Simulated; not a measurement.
## Optical response of a layer of MgSe (model structure)

Aim: how much light one layer of MgSe (model structure) absorbs, and at which energies. The structure is a model built here, which may or may not match a known phase.

Main program and level: unnamed code; DFT, PBE, plane-wave PAW, default files, scalar-relativistic, independent-particle optical response without local fields.

### Step 1. Set-up

The cell holds 4 atoms: 2 Se and 2 Mg. Cell: a = 4.398 Å, b = 4.398 Å, c = 30.203 Å, α = 90.0°, β = 90.0°, γ = 90.0°. All Zn replaced by Mg in a single layer of ZnSe. Vacuum lies along c. The height across the vacuum is the one that the program set for its solve, not the one typed.

### Step 2. Relaxation

Spectra hang on bond lengths, so the cell is first brought to its minimum.

This step: DFT, PBE, plane-wave PAW, default files, scalar-relativistic, relaxation.

Contents of input.yaml:

```yaml
crystal:
  lattice:
    - [4.39795698, 0.0, 0.0]
    - [0.0, 4.39795698, 0.0]
    - [0.0, 0.0, 18.9900116]
  atoms:
    - { symbol: Se, position: [0.0, 0.0, 0.41571124] }
    - { symbol: Se, position: [0.5, 0.5, 0.58428876] }
    - { symbol: Mg, position: [0.0, 0.5, 0.5] }
    - { symbol: Mg, position: [0.5, 0.0, 0.5] }
  periodic: [true, true, false]
kpoints:
  mp_grid: { grid: [6, 6, 1] }
scf:
  occupations: { method: fermi_dirac, width: 0.05 }
hamiltonian:
  xc: pbe
  pseudopotentials: { kind: paw }
output:
  forces: true
  stress: true
relax:
  f_tol: 0.02
  max_steps: 50
  cell: {}
```

Launch:

```sh
dft run input.yaml --threads 4 --pin off --max-ram 8192MiB --backend cpu --events-out ev --progress --plain --runs-dir out
```

Numbers of over 12 decimals in the logs are rounded to 6 here.

The program printed:

```text
Warning: crystal.periodic: the lattice vector that does not repeat stood 0.000° off the slab's normal, 18.990 Å along it as the deck builds it. The run solves the slab on a vector along the normal, 30.203 Å long, with every atom where it was (on the deck's vector they left 15.79 Å outside them, and the widest stretch free of ions among them is 1.60 Å). A fractional position that the run reports is one of the run's ce [...]
crystal.periodic: the lattice vector that does not repeat stood 0.000° off the slab's normal, 18.990 Å along it as the deck builds it. The run solves the slab on a vector along the normal, 30.203 Å long, with every atom where it was (on the deck's vector they left 15.79 Å outside them, and the widest stretch free of ions among them is 1.60 Å). A fractional position that the run reports is one of the run's cell, which [...]
Engine: dft, x86_64-unknown-linux-gnu
Pseudopotentials: kind: paw
Pseudopotential: Se, paw, valence charge 16, recommended cutoff 420 eV (normal), Se.paw
Pseudopotential: Mg, paw, valence charge 10, recommended cutoff 420 eV (normal), Mg.paw
Functional definition: PBE
  parameter kappa = 0.804
  parameter beta = 0.066725
  exchange = pbe_x(kappa = kappa, mu = beta*pi^2/3)
  correlation = pbe_c(beta = beta)
Crystal: 4 atoms, lattice volume = 584.179 Å³
Basis set: ecut = 420 eV, 11493 PW (Γ), exchange–correlation on 60×60×432 points (8 copies of the dense FFT grid, shifted against one another)
Bands: 32, of which v1, the nominal top of the filled ones, is band 26 counted from 1 (25 counted from 0)
Symmetry: 16 space group operations
Space group: P4/nmm (ITA 129), of the structure as read, at distance tolerance 8.4e-5 Å
k-points: 10 of 36
Non-local potential: Se, projectors of the file, l = 0: 2, l = 1: 2, l = 2: 3, l = 3: 1
Non-local potential: Mg, projectors of the file, l = 0: 3, l = 1: 2, l = 2: 1
PAW form: soft (Blöchl's): semilocal exchange-correlation on the pseudo side does not see the compensation charge
PAW one-centre angular grid: Se, 590 points (default); XC on 64 Gauss nodes
PAW one-centre angular grid: Mg, 110 points (default); XC on 64 Gauss nodes
Initial density: superposition of atomic densities (neutral atoms: chi_scale 0, normalization atom), corrected by the library's trained network
Initial wavefunctions: pseudopotential atomic-orbital guess
Functional: x = pbe(κ = 0.804, μ = 0.219515), c = pbe(β = 0.066725)
SCF iter   1: F=—  HF=-14789.936465 eV  |F-HF|=—  |Δ(HF+E_count)|=         —  Δρ=5.20e-4  dr2=3.81e-3  ethr=1.77e-3  ⟨swp⟩=15.0  Hψ=2107  notcnv=0
preconditioner: auto → Resta (q_TF=auto, 1.823 Å⁻¹)  ε∞=1.4  [insulator: Δε(μ)=3.184 eV  Ē_g=9.208 eV  σ=0.050 eV  W_gap=1.00  n_scr=60 (ndim 8)  ℏωp=6.1 eV  f_vac=0.790  D(μ)=0.00/eV (n_scr^D=0)  ε∞_Penn≈1.4  vacuum switching on, ρ_ref=6.1e-3 e/Å³]
SCF iter   2: F=—  HF=-14789.934853 eV  |F-HF|=—  |Δ(HF+E_count)|=   1.61e-3  Δρ=2.46e-4  dr2=7.15e-4  ethr=7.32e-6  ⟨swp⟩=3.5  Hψ=712  notcnv=0  defer=18
SCF iter   3: F=—  HF=-14789.936284 eV  |F-HF|=—  |Δ(HF+E_count)|=   1.43e-3  Δρ=1.17e-4  dr2=2.47e-4  ethr=1.37e-6  ⟨swp⟩=2.6  Hψ=427  notcnv=0  defer=18
SCF iter   4: F=—  HF=-14789.936543 eV  |F-HF|=—  |Δ(HF+E_count)|=   2.59e-4  Δρ=3.24e-5  dr2=1.00e-5  ethr=4.74e-7  ⟨swp⟩=2.5  Hψ=400  notcnv=0  defer=18
SCF iter   5: F=—  HF=-14789.936609 eV  |F-HF|=—  |Δ(HF+E_count)|=   6.61e-5  Δρ=9.83e-6  dr2=5.73e-7  ethr=1.92e-8  ⟨swp⟩=3.3  Hψ=553  notcnv=0  defer=18
SCF iter   6: F=-14789.936610 eV  HF=-14789.936610 eV  |F-HF|=1.86e-7  |Δ(HF+E_count)|=   3.91e-7  Δρ=1.67e-6  dr2=4.99e-8  ethr=1.92e-10  ⟨swp⟩=6.3  Hψ=1213  notcnv=0
SCF 1 converged in 6 iterations: F = -14789.936610 eV  dr2 = 4.99e-8
  greatest PAW one-centre occupation: 1.000 electrons in one spin orbital (limit 2), on the Mg atom at site 3 (counted from 0), in its partial waves of l = 0
relax step   1: F+E_penalty+E_count = -14789.93660977 eV  Δ(F+E_penalty+E_count) = +0.000e0 eV  max|allowed force component| = 1.243e0 eV/Å  Δτ_max = 0.0000 Å  P = -0.915 N/m  Ω = 584.179 Å³  fix = [c, alpha, beta]  reactions: c +0.000 N/m  (6 SCF iters, dr2 threshold 1.00e-7 eV, accepted)
Crystal: 4 atoms, lattice volume = 585.456 Å³
Basis set: ecut = 420 eV, 11557 PW (Γ), exchange–correlation on 60×60×432 points (8 copies of the dense FFT grid, shifted against one another)
Initial density: handed on by an earlier stage of this run
Initial wavefunctions: those handed on with the density
iter 1 solved again at ethr=1.97e-4 eV; its pass at ethr=3.10e-3 eV (dr2=1.03e-1 eV) is discarded
SCF iter   1: F=—  HF=-14790.227462 eV  |F-HF|=—  |Δ(HF+E_count)|=         —  Δρ=2.75e-3  dr2=1.03e-1  ethr=1.97e-4  ⟨swp⟩=2.2  Hψ=1742  notcnv=0  defer=1
preconditioner: auto → Resta (q_TF=auto, 1.822 Å⁻¹)  ε∞=1.4  [insulator: Δε(μ)=3.522 eV  Ē_g=9.644 eV  σ=0.050 eV  W_gap=1.00  n_scr=60 (ndim 8)  ℏωp=6.1 eV  f_vac=0.800  D(μ)=0.00/eV (n_scr^D=0)  ε∞_Penn≈1.4  vacuum switching on, ρ_ref=6.7e-3 e/Å³]
SCF iter   2: F=—  HF=-14790.201232 eV  |F-HF|=—  |Δ(HF+E_count)|=   2.62e-2  Δρ=1.25e-3  dr2=8.47e-3  ethr=1.97e-4  ⟨swp⟩=3.4  Hψ=511  notcnv=0
SCF iter   3: F=—  HF=-14790.199801 eV  |F-HF|=—  |Δ(HF+E_count)|=   1.43e-3  Δρ=5.31e-4  dr2=1.64e-3  ethr=1.63e-5  ⟨swp⟩=3.0  Hψ=498  notcnv=0
SCF iter   4: F=—  HF=-14790.199836 eV  |F-HF|=—  |Δ(HF+E_count)|=   3.49e-5  Δρ=1.16e-4  dr2=7.31e-5  ethr=3.15e-6  ⟨swp⟩=2.4  Hψ=411  notcnv=0
SCF iter   5: F=—  HF=-14790.199894 eV  |F-HF|=—  |Δ(HF+E_count)|=   5.84e-5  Δρ=3.52e-5  dr2=6.20e-6  ethr=1.41e-7  ⟨swp⟩=3.0  Hψ=650  notcnv=0
SCF iter   6: F=-14790.199897 eV  HF=-14790.199897 eV  |F-HF|=2.65e-7  |Δ(HF+E_count)|=   2.64e-6  Δρ=4.98e-6  dr2=1.36e-7  ethr=7.69e-10  ⟨swp⟩=4.4  Hψ=1590  notcnv=0
SCF 2 converged in 6 iterations: F = -14790.199897 eV  dr2 = 1.36e-7
relax step   2: F+E_penalty+E_count = -14790.19989709 eV  Δ(F+E_penalty+E_count) = -2.633e-1 eV  max|allowed force component| = 9.367e-2 eV/Å  Δτ_max = 0.1949 Å  P = +0.810 N/m  Ω = 585.456 Å³  energy of the carried Pulay correction = -7.797e-6 eV  fix = [c, alpha, beta]  reactions: c +0.000 N/m  (6 SCF iters, dr2 threshold 4.00e-7 eV, accepted)
Crystal: 4 atoms, lattice volume = 598.805 Å³
Basis set: ecut = 420 eV, 11813 PW (Γ), exchange–correlation on 60×60×432 points (8 copies of the dense FFT grid, shifted against one another)
iter 1 solved again at ethr=5.27e-6 eV; its pass at ethr=3.10e-3 eV (dr2=2.74e-3 eV) is discarded
SCF iter   1: F=—  HF=-14790.222914 eV  |F-HF|=—  |Δ(HF+E_count)|=         —  Δρ=5.80e-4  dr2=2.78e-3  ethr=5.27e-6  ⟨swp⟩=3.1  Hψ=1817  notcnv=0
preconditioner: auto → Resta (q_TF=auto, 1.816 Å⁻¹)  ε∞=1.4  [insulator: Δε(μ)=3.465 eV  Ē_g=9.591 eV  σ=0.050 eV  W_gap=1.00  n_scr=60 (ndim 8)  ℏωp=6.1 eV  f_vac=0.803  D(μ)=0.00/eV (n_scr^D=0)  ε∞_Penn≈1.4  vacuum switching on, ρ_ref=6.7e-3 e/Å³]
SCF iter   2: F=—  HF=-14790.222440 eV  |F-HF|=—  |Δ(HF+E_count)|=   4.74e-4  Δρ=2.79e-4  dr2=4.90e-4  ethr=5.27e-6  ⟨swp⟩=2.0  Hψ=395  notcnv=0
SCF iter   3: F=—  HF=-14790.222435 eV  |F-HF|=—  |Δ(HF+E_count)|=   4.41e-6  Δρ=9.16e-5  dr2=1.17e-4  ethr=9.42e-7  ⟨swp⟩=2.7  Hψ=452  notcnv=0
SCF iter   4: F=—  HF=-14790.222512 eV  |F-HF|=—  |Δ(HF+E_count)|=   7.65e-5  Δρ=2.41e-5  dr2=2.80e-6  ethr=2.25e-7  ⟨swp⟩=2.3  Hψ=413  notcnv=0
SCF iter   5: F=-14790.222513 eV  HF=-14790.222513 eV  |F-HF|=2.29e-7  |Δ(HF+E_count)|=   1.66e-6  Δρ=5.17e-6  dr2=1.57e-7  ethr=7.69e-10  ⟨swp⟩=7.0  Hψ=1366  notcnv=0
SCF 3 converged in 5 iterations: F = -14790.222513 eV  dr2 = 1.57e-7
relax step   3: F+E_penalty+E_count = -14790.22251321 eV  Δ(F+E_penalty+E_count) = -2.262e-2 eV  max|allowed force component| = 3.081e-2 eV/Å  Δτ_max = 0.0374 Å  P = +0.507 N/m  Ω = 598.805 Å³  energy of the carried Pulay correction = -8.829e-5 eV  fix = [c, alpha, beta]  reactions: c +0.000 N/m  (5 SCF iters, dr2 threshold 4.00e-7 eV, accepted)
[...]
relax step   4: F+E_penalty+E_count = -14790.23418707 eV  Δ(F+E_penalty+E_count) = -1.167e-2 eV  max|allowed force component| = 1.444e-2 eV/Å  Δτ_max = 0.0418 Å  P = +0.023 N/m  Ω = 617.269 Å³  energy of the carried Pulay correction = -1.967e-4 eV  fix = [c, alpha, beta]  reactions: c +0.000 N/m  (5 SCF iters, dr2 threshold 3.69e-7 eV, accepted)
Basis set: ecut = 420 eV, 12093 PW (Γ), exchange–correlation on 64×64×432 points (8 copies of the dense FFT grid, shifted against one another)
Initial wavefunctions: pseudopotential atomic-orbital guess (no wavefunctions were taken with the density)
iter 1 solved again at ethr=3.86e-7 eV; its pass at ethr=3.10e-3 eV (dr2=2.01e-4 eV) is discarded
SCF iter   1: F=—  HF=-14790.212088 eV  |F-HF|=—  |Δ(HF+E_count)|=         —  Δρ=2.63e-4  dr2=1.53e-5  ethr=3.86e-7  ⟨swp⟩=5.2  Hψ=3093  notcnv=0
preconditioner: auto → Resta (q_TF=auto, 1.806 Å⁻¹)  ε∞=1.4  [insulator: Δε(μ)=3.377 eV  Ē_g=9.511 eV  σ=0.050 eV  W_gap=1.00  n_scr=60 (ndim 8)  ℏωp=6.0 eV  f_vac=0.805  D(μ)=0.00/eV (n_scr^D=0)  ε∞_Penn≈1.4  vacuum switching on, ρ_ref=6.6e-3 e/Å³]
SCF iter   2: F=—  HF=-14790.226486 eV  |F-HF|=—  |Δ(HF+E_count)|=   1.44e-2  Δρ=1.32e-4  dr2=3.59e-6  ethr=2.94e-8  ⟨swp⟩=3.3  Hψ=547  notcnv=0  defer=1
SCF iter   3: F=—  HF=-14790.232254 eV  |F-HF|=—  |Δ(HF+E_count)|=   5.77e-3  Δρ=5.82e-5  dr2=1.04e-6  ethr=6.91e-9  ⟨swp⟩=3.7  Hψ=536  notcnv=0  defer=1
SCF iter   4: F=—  HF=-14790.234286 eV  |F-HF|=—  |Δ(HF+E_count)|=   2.03e-3  Δρ=8.21e-6  dr2=1.41e-7  ethr=2.00e-9  ⟨swp⟩=3.0  Hψ=492  notcnv=0  defer=1
SCF iter   5: F=—  HF=-14790.234368 eV  |F-HF|=—  |Δ(HF+E_count)|=   8.20e-5  Δρ=1.19e-6  dr2=1.80e-8  ethr=2.71e-10  ⟨swp⟩=3.0  Hψ=464  notcnv=0  defer=1
SCF iter   6: F=—  HF=-14790.234369 eV  |F-HF|=—  |Δ(HF+E_count)|=   1.64e-6  Δρ=2.65e-7  dr2=4.23e-10  ethr=3.46e-11  ⟨swp⟩=3.2  Hψ=480  notcnv=0  defer=1
SCF iter   7: F=-14790.234370 eV  HF=-14790.234370 eV  |F-HF|=1.78e-8  |Δ(HF+E_count)|=   3.32e-7  Δρ=5.11e-8  dr2=1.59e-11  ethr=1.00e-12  ⟨swp⟩=6.8  Hψ=1931  notcnv=0
SCF 5 converged in 7 iterations: F = -14790.234370 eV  dr2 = 1.59e-11
relax step   5: F+E_penalty+E_count = -14790.23436974 eV  Δ(F+E_penalty+E_count) = -1.827e-4 eV  max|allowed force component| = 1.442e-2 eV/Å  Δτ_max = 0.0000 Å  P = +0.023 N/m  Ω = 617.269 Å³  fix = [c, alpha, beta]  reactions: c +0.000 N/m  stress off target by 2.30e-2 N/m on what of the cell is left free  SCF on the basis re-selected at this cell (its energy is not comparable with the rows above)  (7 SCF iters)
basis re-selected at this cell: Δ(F+E_penalty+E_count) = -1.827e-4 eV, ΔP = -0.000 N/m vs the last step (what re-selecting the basis moved, of the pressure what is left beyond the Pulay correction that the steps carried, after the strain that the cell walked since its last selection, with what the two solves' SCF thresholds leave and, on support functions, any second-order correction that the steps lacked; it is no measure of the basis error at this ecutwfc). The dense FFT grid was sized anew with the basis: this SCF ran on 32×32×216 points, the steps before it on 30×30×216, so part of this shift can come from that change (see relax.cell in the input reference). [rest of the remark cut]
SCF converged after 7 iterations
Free energy (F): -14790.234370 eV
Harris-Foulkes:  -14790.234370 eV  (|F-HF|=1.78e-8)
Internal energy: -14790.234370 eV  (E = F + TS)
E sigma→0 (E₀):  -14790.234370 eV
Fermi energy:    -4.827686 eV
--- Per-component energies (eV) ---
  E_band       = -2103.452544
  E_kinetic    = 389.885782
  E_local      = -83605.472209  (includes V_loc(G=0)·N_el)
  E_nonlocal   = -1001.831411
  E_hartree    = 41001.723924
  E_xc         = -267.393943
  E_vxc        = -272.348458  (∫ρ·V_xc dr)
  E_paw        = -4406.884378  (= ΣΔE_a)
  E_vpaw       = 382.866685  (= ΣTr[D̂ρ^β])
  E_aug_tail   = -0.001182  (compensation charges beyond the density's cutoff)
  E_ewald      = 33099.739048
  E_smearing   = -0.000000  (= −TS)
  E_closure    = -0.000000  (closes the sum)
  Σ components = -14790.234370   (vs F -14790.234370, Δ=0.00e0)
--- Forces (eV/Å), atoms counted from 1 ---
  atom   1  Se     0.00000000     0.00000000     0.01442001
  atom   2  Se     0.00000000     0.00000000    -0.01442001
  atom   3  Mg     0.00000000     0.00000000     0.00000000
  atom   4  Mg     0.00000000     0.00000000    -0.00000000
  max |Σ_I F_I| component: 3.99e-17 eV/Å
--- 2D stress c σ (N/m, compression-positive) ---
        0.022966       0.000000       0.000000
        0.000000       0.022966       0.000000
        0.000000       0.000000       0.000000
  P = ½ c Tr σ = 0.0230 N/m
--- Relaxed structure (4 steps of the walk, 4 accepted, 1 SCFs on fresh bases) ---
  F+E_penalty+E_count = -14790.23436974 eV   max|allowed force component| = 1.442e-2 eV/Å   (the final SCF, on the basis selected at the relaxed cell)
  cell:  # Å, volume = 617.2691 Å³
    - [4.520800, 0.0, 0.0]
    - [0.0, 4.520800, 0.0]
    - [0.0, 0.0, 30.202578]
  atoms:
    - { symbol: Se, position: [0, 0, 0.270457] }
    - { symbol: Se, position: [0.5, 0.5, 0.358298] }
    - { symbol: Mg, position: [0, 0.5, 0.314377] }
    - { symbol: Mg, position: [0.5, 0, 0.314377] }
```

Run time: 15 s. Hardware: 4 threads of Intel Xeon Platinum 8488C (Sapphire Rapids), shared host; peak memory 1.1 GiB; 35 s of CPU time.

With the open boundary the program solves in a cell lengthened to 30.2 Å along the normal; volumes below are of that cell.

Step by step:

```tsv
step	energy less that of the first step (eV)	largest force component (eV/Å)	volume (Å³)
1	0.0000	1.2432	584.18
2	-0.2633	0.0937	585.46
3	-0.2859	0.0308	598.81
4	-0.2976	0.0144	617.27
5*	-0.2978	0.0144	617.27
```

Relaxation steps marked * repeat the geometry before them on a plane-wave basis chosen anew for their cell, so energy and pressure can jump there.

The run keeps the 16 symmetry operations that it works with, so distortions that break them were not tested.

```tsv
cell as run	before	after	change
a (Å)	4.398	4.521	+2.8 %
b (Å)	4.398	4.521	+2.8 %
```

The atoms that moved most (Å, along periodic axes as changes of fractional coordinates times the final cell, across vacuum about the mean position):

```tsv
atom	dx	dy	dz	length
Se1	0.000	0.000	0.274	0.274
Se2	0.000	0.000	-0.274	0.274
```

Final coordinates:

```cif
data_structure
_symmetry_space_group_name_H-M 'P 1'
_symmetry_Int_Tables_number 1
_cell_length_a 4.5208
_cell_length_b 4.5208
_cell_length_c 30.2026
_cell_angle_alpha 90.000
_cell_angle_beta 90.000
_cell_angle_gamma 90.000
_cell_volume 617.27
loop_
_atom_site_label
_atom_site_type_symbol
_atom_site_fract_x
_atom_site_fract_y
_atom_site_fract_z
_atom_site_occupancy
Se1 Se 0.00000 0.00000 0.27046 1
Se2 Se 0.50000 0.50000 0.35830 1
Mg3 Mg 0.00000 0.50000 0.31438 1
Mg4 Mg 0.50000 0.00000 0.31438 1
```

The relaxation ends with a largest force component of 0.014 eV/Å.

### Step 3. Ground state and bands

The self-consistent density comes first; it also tells whether there is a gap, which decides the occupations and the need for a Drude term.

This step: DFT, PBE, plane-wave PAW, default files, scalar-relativistic, ground state.

The cell differs from the one that the last finished run ended in (c 30.203 → 17.650 Å).

Contents of input.yaml:

```yaml
crystal:
  lattice:
    - [4.5207997666, 0.0, 0.0]
    - [0.0, 4.5207997666, 0.0]
    - [0.0, 0.0, 17.65]
  atoms:
    - { symbol: Se, position: [0.0, 0.0, 0.4248437675] }
    - { symbol: Se, position: [0.5, 0.5, 0.5751562325] }
    - { symbol: Mg, position: [0.0, 0.5, 0.5] }
    - { symbol: Mg, position: [0.5, 0.0, 0.5] }
kpoints:
  mp_grid: { grid: [6, 6, 1] }
  band_path:
    path: [[0.5, 0.5, 0.0], [0.0, 0.0, 0.0], [0.0, 0.5, 0.0], [0.5, 0.5, 0.0]]
    npoints: 20
scf:
  occupations: { method: fermi_dirac, width: 0.05 }
  n_extra_bands: 8
hamiltonian:
  xc: pbe
  pseudopotentials: { kind: paw }
output:
  forces: true
  stress: true
  populations: true
  write_bands: true
```

The program printed:

```text
[...]
Crystal: 4 atoms, lattice volume = 360.724 Å³
Basis set: ecut = 420 eV, 7059 PW (Γ), exchange–correlation on 64×64×240 points (8 copies of the dense FFT grid, shifted against one another)
Bands: 34, of which v1, the nominal top of the filled ones, is band 26 counted from 1 (25 counted from 0)
Symmetry: 16 space group operations
[...]
k-points: 10 of 36
[...]
SCF iter   1: F=—  HF=-14790.229236 eV  |F-HF|=—  |Δ(HF+E_count)|=         —  Δρ=5.92e-4  dr2=3.22e-3  ethr=1.77e-3  ⟨swp⟩=9.9  Hψ=1717  notcnv=0  defer=1
[...]
SCF iter   6: F=-14790.234371 eV  HF=-14790.234371 eV  |F-HF|=1.71e-7  |Δ(HF+E_count)|=   7.70e-7  Δρ=2.72e-6  dr2=4.22e-8  ethr=1.92e-10  ⟨swp⟩=17.4  Hψ=1942  notcnv=0
the search or the solves at the SCF's close seem to have found levels that the self-consistency loop had missed (the run counts 1). By its estimate they hold under 1e-12 electrons; where the run keeps them, the occupations were computed again with them
SCF 1 converged in 6 iterations: F = -14790.234371 eV  dr2 = 4.22e-8
[...]
NSCF: frozen V_eff on 61 k-points
SCF converged after 6 iterations
Free energy (F): -14790.234371 eV
[...]
Internal energy: -14790.234371 eV  (E = F + TS)
E sigma→0 (E₀):  -14790.234371 eV
Fermi energy:    -1.703344 eV
[...]
--- Forces (eV/Å), atoms counted from 1 ---
  atom   1  Se     0.00000000     0.00000000     0.01443192
  atom   2  Se     0.00000000     0.00000000    -0.01443192
  atom   3  Mg     0.00000000     0.00000000    -0.00000000
  atom   4  Mg     0.00000000     0.00000000    -0.00000000
  max |Σ_I F_I| component: 6.94e-17 eV/Å
--- Stress (GPa, compression-positive) ---
        0.012920       0.000000       0.000000
        0.000000       0.012920       0.000000
        0.000000       0.000000      -0.017007
  P = ⅓ Tr σ = 0.0029 GPa (0.029 kbar)
--- Band table (eV; the first three rows and the last of 10) ---
  k-point 0: bands = [... 22 lower, -4.9406, -3.8122, -3.6929, -3.6929, -0.0706, 0.6086, 0.6770, 2.7254, ... 4 higher]
  k-point 1: bands = [... 22 lower, -4.8430, -3.8857, -3.7438, -3.6201, 0.4235, 0.6726, 1.3754, 2.7564, ... 4 higher]
  k-point 2: bands = [... 22 lower, -4.5773, -3.9205, -3.9150, -3.5282, 0.7429, 1.0745, 2.8650, 2.8840, ... 4 higher]
  k-point 9: bands = [... 22 lower, -4.4692, -4.4692, -4.3360, -4.3360, 1.1462, 1.1462, 2.8472, 2.8472, ... 4 higher]
--- Löwdin populations: 4 sites ---
  site symbol       q [e]
     0     Se     17.1869
     1     Se     17.1869
     2     Mg      8.6217
     3     Mg      8.6217
  spilling = 0.007364 (of n_electrons = 52.000000)
```

Elapsed: 4 s, on 4 threads; peak memory 0.94 GiB.

This step gave:

- free energy: -14790.2344 eV
- Fermi energy: -1.703 eV
- gap by band count: 3.394 eV
- electrons: 52
- symmetry operations: 16
- gap on the k-mesh: 3.394 eV
- gap on the path: 3.345 eV
- least direct gap on the path: 3.622 eV

There is a gap, 3.34 eV on the path, so no carriers' term is needed. The cell is left with forces up to 0.01 eV/Å after its relaxation.

Electronic bands along the path, in eV, zero at the Fermi level; v1 is the highest filled band, c1 the lowest empty one:

```tsv
point	v4	v3	v2	v1	c1	c2	c3	c4
M	-2.77	-2.77	-2.63	-2.63	2.85	2.85	4.55	4.55
halfway	-3.52	-2.41	-2.40	-1.73	3.17	3.67	4.08	4.17
Γ	-3.24	-2.11	-1.99	-1.99	1.63	2.31	2.38	4.43
halfway	-3.02	-2.25	-2.11	-1.84	2.40	2.51	3.87	4.53
X	-2.52	-2.52	-1.99	-1.99	2.69	2.69	4.72	4.72
halfway	-2.98	-2.98	-2.11	-2.11	3.29	3.29	4.13	4.13
M	-2.77	-2.77	-2.63	-2.63	2.85	2.85	4.55	4.55
```

(Part 1 of 2 ends here.)

[Logs are printed without paths, hosts, clocks, repeated set-up lines and the standing remarks that a program may print on its own settings, such as how far it seeks lower states.]

[Hosts, paths, dates, database ids (printed as entryN), source tags and the programs' standing remarks are cut or masked in the printed files.]
